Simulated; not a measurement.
# The substitutional impurity P_Sn in SnO2 (P4_2/mnm) at charge 0, part 2 of 2

One charge state (0) of a substitutional impurity in SnO2 (P4_2/mnm), run in a cell of 72 host atoms with 1 Sn taken out and 1 P put in.

Plane-wave PAW DFT, r2SCAN; relaxation and single points of a defect supercell.

So far: Starting point; Relaxation, r2SCAN.

## (2) Relaxation, r2SCAN (continued)

Level of this step: plane-wave PAW DFT, r2SCAN; relaxation of all atoms of a defect supercell; PAW set soft_1.

The steps of the relaxation:

```
step  energy less that of the first step (eV)  largest force component (eV/Å)
   1                                   0.0000                          1.9782
   2                                  -1.8663                          1.0217
   3                                  -2.6269                          1.1004
   4                                  -3.0058                          1.2070
   5                                  -3.2793                          0.4208
   6                                  -3.3209                          0.0989
   7                                  -3.3238                          0.0193
   8                                  -3.3238                          0.0193
```

The atoms that moved most (Å, from the sites as typed, ahead of the random displacement, the mean shift of all atoms taken out):

```
atom      dx      dy      dz  length
 O51  -0.090   0.091  -0.276   0.304
 O45  -0.092   0.090   0.276   0.304
 O28   0.091  -0.092   0.275   0.304
 O34   0.091  -0.091  -0.275   0.304
 O18   0.178   0.177   0.001   0.251
 O71  -0.176  -0.176  -0.002   0.249
 O30   0.046  -0.058   0.029   0.079
 O41  -0.045   0.057  -0.029   0.078
```

The largest force component ends at 0.0193 eV/Å, within the tolerance of 0.02 eV/Å. The energy fell by 3.32 eV, counted from the randomly displaced start.

Neighbours of P68 at the end:

```
atom  distance (Å)
 O45         1.771
 O51         1.772
 O28         1.772
 O34         1.773
 O18         1.805
 O71         1.812
Sn62         3.143
Sn56         3.144
```

## (3) Single point

Defect states can disperse in a cell of this size, so the energy is taken again at a 2×2×2 shifted mesh, on the relaxed structure. This run also reports how far each state near the gap is spread, and the spin density at the nuclei.

The sampling is now a 2×2×2 shifted mesh.

File q0_M1.point/input.yaml:

```yaml
crystal:
  checkpoint: "../q0_M1.relax.run"
  host: checkpoint
basis:
  ecutwfc: 500
  xc_grid: 2
hamiltonian:
  xc: r2scan
  pseudopotentials: { kind: paw, paw: { folder: soft_1 } }
kpoints:
  mp_grid: { grid: [2, 2, 2], shift: [0.5, 0.5, 0.5] }
magnetization:
  spin_polarized: true
  initial_magnetization: 1
  spin_locking: { lock_magnetization: hard }
scf:
  occupations: { method: fermi_dirac, width: 0.01 }
  max_iter: 100
output:
  forces: true
  eigenvalues: true
  charged_corrections:
    epsilon: [4.6, 4.6, 4.91]
    static_epsilon: [13.48, 13.48, 10.42]
    defect_position: [0.5, 0.5, 0.666667]
  eigenstates: { localisation: true }
  populations: true
  efg: {}
  band_densities: [{ bands: [v1, v1] }, { bands: [c1, c1] }]
  write_density: true
  write_potential: true
  volumetric_format: npy
checkpoint:
  read: "../q0_M1.relax.run"
  write: "../q0_M1.point.run"
  compress: false
  write_wavefunctions: false
  write_every: 100000
```

Run with:

```bash
> dft run input.yaml --threads 8 --pin off --max-ram 15073MiB --backend cpu --events-out ev --progress --plain --runs-dir out
```

Numbers of over 12 decimals in the logs are rounded to 6 here.

Output:

```text
[...]
crystal.checkpoint: the structure is that of <dir>, a `relax` run, at its step 8: its result, under r2scan at a charge of 0 e; 72 atoms read, 0 with a starting moment; crystal.structure_sha256 for this input is
Sn: output.efg is read without spin–orbit coupling, which moves field gradients at and beside such atoms by some per cent and up to a factor of two; PAW files take it under magnetization.noncollinear and magnetization.spin_orbit
[...]
Crystal: 72 atoms, lattice volume = 869.415 Å³
Basis set: ecut = 500 eV, 22119 PW (Γ), exchange–correlation on 144×144×144 points (8 copies of the dense FFT grid, shifted against one another)
Bands: 380, of which v1, the nominal top of the filled ones, is band 308 counted from 1 (307 counted from 0)
Symmetry: 1 space group operations
[...]
k-points: 4 of 8 (time reversal used)
[...]
Stability of the state it starts from, as read at its close in the collinear treatment: not read, because the mixer in use, unlike msr1, does not test its closes by its own steps (another_mixer); its run was given moments
Starting moments: Σ|m| = 1 μB on 72 of 72 sites; this step starts from the density that it was given
[...]
SCF iter   8: F=-166948.994594 eV  HF=-166948.994594 eV  |F-HF|=3.16e-8  |Δ(HF+E_count)|=   2.75e-8  Δρ=1.13e-6 (↑1.03e-6 ↓1.13e-6)  dr2=2.05e-8  dr2_τ=3.17e-10  dr2_m=1.79e-10  M=1.000 μB ∫|m|=1.055 μB  ethr=1.19e-11  ⟨swp⟩=8.5  Hψ=17062  notcnv=0
SCF 1 converged in 8 iterations: F = -166948.994594 eV  dr2 = 2.05e-8
[...]
this state was not tested for a lower state beside it, because the mixer in use, unlike msr1, does not test its closes by its own steps (another_mixer; see scf.mixing.algorithm and scf.lower_state_search)
SCF converged after 8 iterations
Magnetization: 1.0000 μB (308.0000 up, 307.0000 down)
Absolute magnetization: 1.0378 μB (∫|ρ↑−ρ↓|, with the PAW one-centre terms)
[...]
Per-site moments (μB) at R_I (Å): [(0.00774482, 0.849930), (0.00700369, 0.853612), (0.00858375, 0.850016), [... 69 left out ...]
Free energy (F): -166948.994594 eV
[...]
Internal energy: -166948.994594 eV  (E = F + TS)
E sigma→0 (E₀):  -166948.994594 eV
Fermi energy:    11.379374 (↑ 12.050959, ↓ 10.076850) eV
[...]
--- Forces (eV/Å), atoms counted from 1 ---
  atom   1  Sn    -0.00807086    -0.00426312    -0.00232193
  atom   2  Sn    -0.00048065     0.00909686     0.00631197
  [... 15 atoms left out ...]
  atom  18  O     -0.03113192    -0.03210712    -0.00683170
  [... 9 atoms left out ...]
  atom  28  O     -0.01514035     0.01809690     0.01555784
  [... 5 atoms left out ...]
  atom  34  O     -0.00566632     0.00193034    -0.01798173
  [... 1 atom left out ...]
  atom  36  O     -0.00649664    -0.00238626    -0.01550464
  [... 8 atoms left out ...]
  atom  45  O      0.00972460    -0.00668665     0.00585398
  [... 5 atoms left out ...]
  atom  51  O      0.00523593    -0.01081460    -0.01095665
  [... 4 atoms left out ...]
  atom  56  Sn    -0.00082012     0.00983609     0.01165652
  [... 5 atoms left out ...]
  atom  62  Sn     0.00593736    -0.01280132    -0.01140909
  [... 5 atoms left out ...]
  atom  68  P      0.00706184     0.01335306     0.00228005
  [... 2 atoms left out ...]
  atom  71  O      0.01925550     0.01783737     0.01749450
  [... 1 atom left out ...]
  max |Σ_I F_I| component: 6.02e-4 eV/Å
--- PAW observables at the nuclei: V_zz in 10²¹ V/m², potentials from the cell's mean, atoms counted from 1 ---
  [... 34 lines on atoms farther from the defect left out ...]
  atom  18  O  V_zz =   -13.328173   η = 0.8834   by run symmetry: allowed
            electrostatic potential = -626.592963 V   contact ρ = 2156.019460 e/Å³   contact ρ_s (e/Å³): all electrons +0.444100, valence +0.433661
  [... 18 lines on atoms farther from the defect left out ...]
  atom  28  O  V_zz =   -12.947622   η = 0.9142   by run symmetry: allowed
[...]
atom  34  O  V_zz =   -12.952656   η = 0.9134   by run symmetry: allowed
[...]
atom  36  O  V_zz =   -10.921184   η = 0.1035   by run symmetry: allowed
[...]
atom  45  O  V_zz =   -12.934142   η = 0.9170   by run symmetry: allowed
[...]
atom  51  O  V_zz =   -12.942149   η = 0.9154   by run symmetry: allowed
[...]
atom  56  Sn V_zz =   +13.000369   η = 0.5004   by run symmetry: allowed
[...]
atom  62  Sn V_zz =   +13.012923   η = 0.5024   by run symmetry: allowed
[...]
atom  68  P  V_zz =    +0.972759   η = 0.6469   by run symmetry: allowed
[...]
atom  71  O  V_zz =   -13.360653   η = 0.8726   by run symmetry: allowed
[...]
--- Band table (eV; the first three rows and the last of 8) ---
[...]
[... further k-points left out ...]
--- Löwdin populations: 72 sites ---
  site symbol       q [e]    m [muB]
     0     Sn     12.1662     0.0246
     1     Sn     12.1725     0.0224
  [... 15 atoms left out ...]
    17      O      6.7878     0.0070
  [... 9 atoms left out ...]
    27      O      6.7815     0.0084
  [... 5 atoms left out ...]
    33      O      6.7816     0.0084
  [... 1 atom left out ...]
    35      O      6.8595     0.0076
  [... 8 atoms left out ...]
    44      O      6.7817     0.0084
  [... 5 atoms left out ...]
    50      O      6.7815     0.0084
  [... 4 atoms left out ...]
    55     Sn     12.1933     0.0361
  [... 5 atoms left out ...]
    61     Sn     12.1933     0.0361
  [... 5 atoms left out ...]
    67      P      3.0473     0.0253
  [... 2 atoms left out ...]
    70      O      6.7879     0.0071
  [... 1 atom left out ...]
  spilling = 0.005250 (of n_electrons = 615.000000)
--- Band densities, each state counted as filled ---
  window                                       electrons  max residual (eV)  cut levels
  bands: [v1, v1]                    1.000000 + 1.000000             2.3e-4           0
  bands: [c1, c1]                    1.000000 + 1.000000             1.2e-4           0
```

Run time: 5 min. Hardware: 8 threads of Arm Neoverse V1, shared host; peak memory 13 GiB; 39 min of CPU time.

Under r2SCAN at a 2×2×2 shifted mesh the largest force component on this structure is 0.03 eV/Å.

From eigenstates.tsv, first k-point; energies on the run's zero. The participation number counts the atoms that a state is spread over, of 72; bands count from 0.

```
spin  band  energy (eV)  occupation  participation  largest share on  share
down   301        8.196        1.00           31.1               O36   0.06
down   302        8.231        1.00           20.6               O60   0.11
down   303        8.250        1.00           39.1               O71   0.05
down   304        8.276        1.00           31.2               O66   0.06
down   305        8.473        1.00           34.6               O71   0.07
down   306        8.750        1.00           11.9               O71   0.16
down   307       11.410        0.00           68.6              Sn56   0.02
down   308       12.794        0.00           38.4              Sn62   0.07
down   309       12.976        0.00           48.3              Sn26   0.03
down   310       13.149        0.00           66.6               Sn7   0.03
down   311       13.658        0.00           56.9               Sn7   0.03
  up   302        8.214        1.00           20.7               O60   0.11
  up   303        8.231        1.00           39.3               O71   0.05
  up   304        8.258        1.00           31.4               O66   0.06
  up   305        8.455        1.00           34.5               O71   0.07
  up   306        8.731        1.00           11.9               O71   0.16
  up   307       11.360        1.00           68.6              Sn56   0.02
  up   308       12.739        0.00           38.3              Sn62   0.07
  up   309       12.931        0.00           48.4              Sn26   0.03
  up   310       13.102        0.00           66.5               Sn7   0.03
  up   311       13.612        0.00           56.9               Sn7   0.03
  up   312       13.778        0.00           36.6              Sn14   0.08
```

Under r2SCAN at the first k-point of a 2×2×2 shifted mesh, the highest filled state is spin up, spread over 69 of 72 atoms, and the lowest empty one, 0.05 eV above it, is spin down, spread over 69 of 72 atoms.

Valence electrons by atom (Löwdin), nearest atoms first, with the excess over far atoms of the same element, which can also hold differences between inequivalent host sites (the log counts sites from 0):

```
atom  distance from the centre (Å)  electrons  excess
 P68                          0.00      3.047       -
 O28                          1.77      6.782  -0.078
 O34                          1.77      6.782  -0.078
 O45                          1.77      6.782  -0.077
 O51                          1.77      6.782  -0.078
 O18                          1.81      6.788  -0.071
 O71                          1.81      6.788  -0.071
Sn62                          3.14     12.193   0.027
```

The atoms' spheres hold 0.59 of the 1 μB, none over 0.02 μB.

Isotropic hyperfine couplings from the contact spin densities (Fermi contact term with core polarisation, no dipolar part), the largest:

```
atom  isotope  distance from the centre (Å)  contact spin density (e/Å³)  A (MHz)
Sn62    119Sn                          3.14                         7.69  -1910.0
Sn56    119Sn                          3.14                         7.69  -1909.3
Sn14    119Sn                          6.73                         5.86  -1455.0
Sn49    119Sn                          3.69                         5.36  -1331.2
Sn43    119Sn                          3.69                         5.36  -1330.7
Sn31    119Sn                          3.68                         5.35  -1329.9
Sn25    119Sn                          3.69                         5.35  -1329.7
 Sn1    119Sn                          5.87                         5.31  -1318.1
Sn55    119Sn                          5.87                         5.31  -1317.7
Sn13    119Sn                          3.66                         5.19  -1288.4
```

Spin density in the ab plane at fractional z = 0.667, through the centre, with atoms of Sn and O and P within 0.45 Å of it.

Values in units of 1e-2 e/Å³, 13 rows by 16 columns, each cell a mean:
```
 0.1  0.3  0.1  0.0  0.0  0.0  0.2  0.1  0.1  0.2  0.1  0.0  0.0  0.0  0.3  0.2
 0.2  0.1  0.1  0.0  0.1  1.0  0.3  0.1  0.2  0.1  0.1  0.0  0.2  0.9  0.2  0.2
 0.0  0.0  0.0  0.0  0.1  0.8  0.2  0.0  0.0  0.0  0.1  0.1  0.2  1.3  0.2  0.0
 0.0  0.0  0.4  0.1  0.0  0.0  0.0  0.0  0.0  0.0  0.1  0.1  0.1  0.0  0.0  0.0
 0.1  0.1  1.2  0.5  0.0  0.0  0.0  0.1  0.1  0.4  1.3  0.1  0.1  0.1  0.1  0.1
 0.1  0.2  0.1  0.0  0.0  0.0  0.2  0.7  0.7  0.3  0.3  0.0  0.0  0.1  0.2  0.2
-0.2  0.2  0.1  0.0  0.0  0.0  0.3  0.7  0.5  0.7  0.1  0.0  0.0  0.0  0.2  0.0
 0.2  0.2  0.1  0.0  0.0  0.5  0.3  0.4  0.6  0.3  0.0  0.0  0.0  0.2  0.1  0.2
 0.1  0.1  0.1  0.1  0.0  0.7  0.7  0.0  0.0  0.0  0.0  0.0  0.1  1.5  0.4  0.0
 0.0  0.0  0.0  0.0  0.1  0.0  0.0  0.0  0.0  0.0  0.0  0.0  0.0  0.1  0.0  0.0
 0.0  0.1  1.4  0.9  0.0  0.1  0.1  0.0  0.0  0.1  1.2  0.5  0.0  0.0  0.0  0.1
 0.3  0.2  0.3  0.3  0.0  0.0  0.1  0.2  0.2  0.1  0.5  0.2  0.0  0.0  0.1  0.3
-0.1  0.3  0.1  0.0  0.0  0.1  0.2  0.0 -0.1  0.2  0.1  0.0  0.0  0.1  0.3  0.1
```
Columns run along a (9.5 Å), rows up along b (9.5 Å). Atoms in or near the plane, at fractional coordinates: Sn at (0.00, 0.00), O at (0.16, 0.16), O at (0.37, 0.37), Sn at (0.00, 0.50), O at (0.15, 0.65), O at (0.35, 0.85), Sn at (0.50, 0.00), O at (0.66, 0.15), O at (0.85, 0.34), P at (0.50, 0.50), O at (0.63, 0.63), O at (0.84, 0.84).

Valence density in the ab plane at fractional z = 0.667, through the centre, with atoms of Sn and O and P within 0.45 Å of it. It is the smooth field of the valence electrons, not physical close to the nuclei.

Ten even steps from '_' (0 e/Å³) to '@' (11 e/Å³), each cell a mean:
```
##==..__________________==##**::__________________::**
::..____________________..::..______________________..
________________::==::..__________________..--::..____
________________--**==..__________________::**++::____
________________..--::____________________..----..____
______________________________________________________
______....____________________________________________
____..==++::____________________::--..________________
____..==**--__________________..==**--________________
______......__________________..::--::________________
==::______________________________________________..--
@@++..____________________________________________::##
##==..____________________________________________::**
::..______________......____________________________..
________________..++++::____________________----..____
________________..==++::__________________..++**--____
__________________....______________________::--..____
______________________________________________________
______......______________________....________________
______--**--..__________________..====..______________
______--++--..__________________::++++::______________
______......____________________..::::________________
==::____________________::==--..__________________..--
@@++..________________..++@@%%--__________________::##
```
Columns run along a (9.5 Å), rows up along b (9.5 Å). Atoms in or near the plane, at fractional coordinates: Sn at (0.00, 0.00), O at (0.16, 0.16), O at (0.37, 0.37), Sn at (0.00, 0.50), O at (0.15, 0.65), O at (0.35, 0.85), Sn at (0.50, 0.00), O at (0.66, 0.15), O at (0.85, 0.34), P at (0.50, 0.50), O at (0.63, 0.63), O at (0.84, 0.84).

Electrostatic potential energy in the ab plane at fractional z = 0.667, through the centre, with atoms of Sn and O and P within 0.45 Å of it. With pseudopotentials it is smooth inside the atoms' cores, unlike the true potential.

Ten even steps from '0' (-31 eV) to '9' (16 eV), each cell a mean:
```
953799999973497358999998537
225899998776322478999988742
678999983016766789999622576
899999971005999999998300389
999999884248999999988511599
999998888899999999888878999
999646888999999998888899999
996102799999999831388999999
885002799999988500179999988
356547999998756621389999864
534799999986100377999998634
963699999984000168999998539
953799999985000169999998537
235899999545422689999987742
678999995002778899999721377
999999984003899999999400279
999999888558999999988621599
999998888999999999988888999
999645888999999986688899999
997100699999999940048999999
887101699998888830038999988
357646999987534663479999864
534799999974254368999998624
963699999973699348999998539
```
Columns run along a (9.5 Å; values clipped at the 3rd and 97th percentile), rows up along b (9.5 Å). Atoms in or near the plane, at fractional coordinates: Sn at (0.00, 0.00), O at (0.16, 0.16), O at (0.37, 0.37), Sn at (0.00, 0.50), O at (0.15, 0.65), O at (0.35, 0.85), Sn at (0.50, 0.00), O at (0.66, 0.15), O at (0.85, 0.34), P at (0.50, 0.50), O at (0.63, 0.63), O at (0.84, 0.84).

From the caveats of place-levels on the r2SCAN run of this state at a 2×2×2 shifted mesh, each cut to its opening words:

- charge 0 (1 μB): a band-filling correction moves a carrier to the host's band edge, which changes its energy by -0.691 eV
- charge 0 (1 μB): its displacements don't fall off away from the defect: farther atoms stand 0.014 Å off the host's places
- charge 0 (1 μB): flagged: stability check not made

## (4) What came out

| Quantity | Value |
| --- | --- |
| charge | 0 |
| total moment | 1.00 μB, locked in the input |
| energy gained in the first finished relaxation of this state as set up | 3.32 eV, from the randomly displaced start |
| largest displacement from the ideal sites | 0.30 Å |
| neighbours of P68 | O 1.77, O 1.77, O 1.77, O 1.77, O 1.81, O 1.81 Å |
| move of P68 off its site | 0.00 Å |
| highest filled state at the first k-point | spin up, spread over 69 of 72 atoms |
| lowest empty state at the first k-point | 0.05 eV above it, spin down, spread over 69 of 72 atoms |

At charge 0 the cell relaxes by 3.32 eV from its start (a figure that depends in part on that start) in its first finished relaxation; after the last one (r2SCAN) atoms stand up to 0.30 Å from the ideal sites; at the first k-point the highest filled state is spread over 69 of 72 atoms and the lowest empty one lies 0.05 eV above it. place-levels (r2SCAN) holds charge 0 at 1 μB, and puts (+1/0) at 1.81 eV (with band filling) (no change of the lowest state) and (0/−1) at 1.80 eV (with band filling) (no change of the lowest state) above the valence top, with a gap of 1.80 eV. The energy fell by 3.324 eV from the randomly displaced start; against the sites as typed, O51 ends farthest off, by 0.30 Å, once the mean shift is taken out. Under r2SCAN at a 2×2×2 shifted mesh, the place-levels run that reads this state adds a band-filling term of -0.69 eV, which it does where it finds carriers beyond a band edge of the host. Under r2SCAN the spin or a carrier reads as spread out; as far as it is, those hyperfine couplings shrink as the cell grows and aren't those of a centre alone. Keep in mind: r2SCAN makes the gap too small and tends to spread out bound carriers; spin–orbit coupling, which can matter with heavy atoms, is left out.

[Logs are printed without paths, hosts, clocks, repeated set-up lines and the standing remarks that a program may print on its own settings, such as how far it seeks lower states.]

[Hosts, paths, dates, database ids (printed as entryN), source tags and the programs' standing remarks are cut or masked in the printed files.]

[A defect's name tells the site on which it was built; relaxed atoms can leave that site.]

[For some hosts the program warned that the k-mesh of the response run may be too coarse for force constants and the static dielectric constant; such warnings are not shown here.]
